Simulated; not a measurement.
# hypothetical NiPd2Ru: parallel and opposed starts, part 2 of 2

Aim: find out whether hypothetical NiPd2Ru carries moments, and which collinear order costs least.

Plane-wave spin-polarised DFT; first run at LDA; each input names its own settings.

So far. Step 3 (Relaxation): Little changed from the start: no atom moved by 0.005 Å and no cell edge by 0.1 %. The relaxed cell has a = 3.720, c = 3.751 Å (conventional setting).

## Step 4: Start 1: ferro +

Level of this step: LDA; plane-wave spin-polarised DFT, collinear, default PAW files, self-consistent single point.

The density is converged from the given moments; the state reached depends on that start.

All moments start parallel, the simplest order.

The input, input.yaml:

```yaml
crystal:
  lattice:
    - [3.72031732, 0.0, 0.0]
    - [0.0, 3.72031732, 0.0]
    - [0.0, 0.0, 3.75063837]
  atoms:
    - { symbol: Ru, position: [0.0, 0.0, 0.0] }
    - { symbol: Ni, position: [0.5, 0.5, 0.0], spin: 1.0 }
    - { symbol: Pd, position: [0.5, 0.0, 0.5] }
    - { symbol: Pd, position: [0.0, 0.5, 0.5] }
magnetization:
  spin_polarized: true
kpoints:
  mp_grid: { grid: [10, 10, 10] }
hamiltonian:
  xc: lda
scf:
  occupations: { method: fermi_dirac, width: 0.15 }
checkpoint:
  write: ground.run
  compress: false
  write_wavefunctions: false
  write_every: 100000
```

Command:

```bash
> dft run input.yaml --threads 2 --pin off --max-ram 5120MiB --backend cpu --events-out ev --progress --plain --runs-dir out
```

Numbers of over 12 decimals in the logs are rounded to 6 here.

Output:

```text
[...]
Crystal: 4 atoms, lattice volume = 51.912 Å³
Basis set: ecut = 420 eV, 1021 PW (Γ)
Bands: 44, of which v1, the nominal top of the filled ones, is band 35 counted from 1 (34 counted from 0)
Symmetry: 16 space group operations
[...]
k-points: 126 of 1000
[...]
Starting moments: Σ|m| = 1 μB on 1 of 4 sites
[...]
SCF iter   1: F=—  HF=-25225.398763 eV  |F-HF|=—  |Δ(HF+E_count)|=         —  Δρ=1.58e-1 (↑1.29e-1 ↓1.58e-1)  dr2=5.63e1  dr2_m=1.45e0  M=0.190 μB ∫|m|=0.198 μB  β_m=0.30  ethr=3.10e-3  ⟨swp⟩=5.5  Hψ=37387  notcnv=0  defer=20
[...]
SCF iter  16: F=-25220.177365 eV  HF=-25220.177365 eV  |F-HF|=2.46e-8  |Δ(HF+E_count)|=   1.78e-9  Δρ=4.01e-6 (↑4.01e-6 ↓3.42e-6)  dr2=2.57e-8  dr2_m=6.22e-11  M=-0.000 μB ∫|m|=0.000 μB  ethr=1.54e-11  ⟨swp⟩=1.4  Hψ=26304  notcnv=0
SCF 1 converged in 16 iterations: F = -25220.177365 eV  dr2 = 2.57e-8
[...]
Starting moments: Σ|m| = 5 μB on 2 of 4 sites
SCF iter   1: F=—  HF=-25230.711146 eV  |F-HF|=—  |Δ(HF+E_count)|=         —  Δρ=2.75e-1 (↑1.43e-1 ↓2.75e-1)  dr2=8.44e1  dr2_m=8.70e0  M=1.369 μB ∫|m|=1.451 μB  β_m=0.30  ethr=3.10e-3  ⟨swp⟩=5.7  Hψ=37162  notcnv=0
[...]
SCF iter  21: F=-25220.177365 eV  HF=-25220.177365 eV  |F-HF|=5.42e-9  |Δ(HF+E_count)|=  2.55e-10  Δρ=1.81e-6 (↑1.78e-6 ↓1.81e-6)  dr2=5.90e-9  dr2_m=2.84e-11  M=0.000 μB ∫|m|=0.000 μB  ethr=3.54e-12  ⟨swp⟩=1.5  Hψ=30331  notcnv=0
SCF 2 converged in 21 iterations: F = -25220.177365 eV  dr2 = 5.90e-9
[...]
SCF converged after 16 iterations
Magnetization: -0.0000 μB (35.0000 up, 35.0000 down)
Absolute magnetization: 0.0000 μB (∫|ρ↑−ρ↓|, with the PAW one-centre terms)
[...]
Per-site moments (μB) at R_I (Å): [(-1.0693752761137477e-5, 1.085148), (2.0291839193459018e-6, 1.085148), (-1.8736170519433216e-6, 1.085148), (-1.8736170522136835e-6, 1.085148)]
Free energy (F): -25220.177365 eV
[...]
Internal energy: -25219.723482 eV  (E = F + TS)
E sigma→0 (E₀):  -25219.950423 eV
Entropy (-TS):   -0.453883 eV (-113.471 meV/atom)
Fermi energy:    21.360297 eV
[...]
```

It took 64 s on 2 threads of Arm Neoverse V1, shared host; peak memory 0.66 GiB; 2.1 min of CPU time.

Reading the cycles: dr2 is the Hartree energy of the density residual (eV), the measure of convergence; HF is the Harris–Foulkes estimate of the energy, which meets the free energy F at convergence.

The site moment vanishes on all atoms.

The run ends non-magnetic by the rule used here (no moment over 0.15 μB; the largest is 0.000).

## Step 5: Start 2: antiferro q=(0,1/2,1/2) +−

Wavevectors q are in fractions of the reciprocal vectors of the first cell as typed.

Opposed moments come next; the k mesh has the same density, so that energies compare.

The cell is doubled to 8 atoms to hold this order.

input.yaml, the sections that differ from step 4:

```yaml
crystal:
  lattice:
    - [3.72031732, 0.0, 0.0]
    - [0.0, 7.44063464, 0.0]
    - [0.0, 3.72031732, 3.75063837]
  atoms:
    - { symbol: Ru, position: [0.0, 0.0, 0.0] }
    - { symbol: Ru, position: [0.0, 0.5, 0.0] }
    - { symbol: Ni, position: [0.5, 0.25, 0.0], spin: 1.0 }
    - { symbol: Ni, position: [0.5, 0.75, 0.0], spin: -1.0 }
    - { symbol: Pd, position: [0.5, 0.75, 0.5] }
    - { symbol: Pd, position: [0.5, 0.25, 0.5] }
    - { symbol: Pd, position: [0.0, 0.0, 0.5] }
    - { symbol: Pd, position: [0.0, 0.5, 0.5] }
kpoints:
  mp_grid: { grid: [10, 5, 10] }
# magnetization, hamiltonian, scf, checkpoint: as in step 4
```

Output:

```text
[...]
Crystal: 8 atoms, lattice volume = 103.823 Å³
Basis set: ecut = 420 eV, 2045 PW (Γ)
Bands: 87, of which v1, the nominal top of the filled ones, is band 70 counted from 1 (69 counted from 0)
Symmetry: 8 space group operations
[...]
k-points: 108 of 500
[...]
Starting moments: Σ|m| = 2 μB on 2 of 8 sites
Starting magnetic order: antiferromagnet; a translation exchanges its spin sublattices: spin-degenerate at every k-point
[...]
SCF iter   1: F=—  HF=-50450.767001 eV  |F-HF|=—  |Δ(HF+E_count)|=         —  Δρ=1.45e-1 (↑1.45e-1 ↓1.45e-1)  dr2=1.13e2  dr2_m=3.04e0  M=0.000 μB ∫|m|=0.265 μB  β_m=0.30  ethr=3.10e-3  ⟨swp⟩=5.0  Hψ=31340  notcnv=0  defer=131
[...]
SCF iter  15: F=-50440.354730 eV  HF=-50440.354730 eV  |F-HF|=3.14e-9  |Δ(HF+E_count)|=   2.11e-9  Δρ=1.08e-6 (↑1.08e-6 ↓1.08e-6)  dr2=3.55e-9  dr2_m=3.73e-13  M=0.000 μB ∫|m|=0.000 μB  ethr=2.63e-11  ⟨swp⟩=1.0  Hψ=21627  notcnv=0
SCF 1 converged in 15 iterations: F = -50440.354730 eV  dr2 = 3.55e-9
[...]
SCF converged after 15 iterations
Magnetization: 0.0000 μB (70.0000 up, 70.0000 down)
Absolute magnetization: 0.0000 μB (∫|ρ↑−ρ↓|, with the PAW one-centre terms)
[...]
Per-site moments (μB) at R_I (Å): [(3.626776155323272e-16, 1.085148), (-3.626776220346373e-16, 1.085148), (5.393854211979769e-7, 1.085148), (-5.393854211979769e-7, 1.085148), (-6.932003007664922e-16, 1.085148), (6.932003007664922e-16, 1.085148), (2.5098402711630797e-16, 1.085148), (-2.509840271163082e-16, 1.085148)]
Free energy (F): -50440.354730 eV
[...]
Internal energy: -50439.446969 eV  (E = F + TS)
E sigma→0 (E₀):  -50439.900849 eV
Entropy (-TS):   -0.907762 eV (-113.470 meV/atom)
Fermi energy:    21.360287 eV
[...]
--- Band table (eV; the first three rows and the last of 216) ---
  k-point 0 ↑: bands = [... 66 lower, 21.1416, 21.3872, 21.8849, 22.0100, 22.2037, 22.7889, 22.7889, 22.8096, ... 13 higher]
  k-point 1 ↑: bands = [... 66 lower, 20.9160, 21.3875, 21.7364, 21.9088, 22.1956, 22.2907, 22.2907, 22.5543, ... 13 higher]
  k-point 2 ↑: bands = [... 66 lower, 21.2934, 21.3647, 21.3881, 21.6118, 21.6118, 21.6581, 22.0216, 22.0647, ... 13 higher]
  k-point 107 ↓: bands = [... 66 lower, 20.7549, 20.7954, 21.1214, 21.1450, 21.1486, 21.3105, 22.0758, 22.1055, ... 13 higher]
```

The job ended after 3.6 min (2 threads; peak memory 1.9 GiB).

The site moment vanishes on all atoms.

The run ends non-magnetic by the rule used here (no moment over 0.15 μB; the largest is 0.000).

## Step 6: Summary of results

- lowest state found: non-magnetic
- starts that kept a moment: 0 of 2

What this shows: None of the 2 starts keeps a moment, so these runs find no magnetism at this level; orders in larger cells may still exist. The runs' energies spread over under 0.001 meV an atom. Over both relaxations the volume changed by -11.7 %. The shortest Ni–Ni distance went from 3.74 to 3.72 Å.

Caveats: Only free energies at a smearing of 0.15 eV are compared; with states at the Fermi level the differences shift at zero width. Only the starts of this study were tried, which is no proof of the ground state: further patterns and wavevectors are not in the ranking. The compound is invented; its stability against other structures was not tested.

[Logs and program files are shortened in this print: banners, set-up blocks, solver, clock and traceback lines can be left out without a mark of their own.]

[Logs are printed without paths, hosts, clocks, repeated set-up lines and the standing remarks that a program may print on its own settings, such as how far it seeks lower states.]

[Hosts, paths, dates, database ids (printed as entryN), source tags and the programs' standing remarks are cut or masked in the printed files.]

[Where a cell is said to come from a database of computed structures, the database is the Materials Project.]
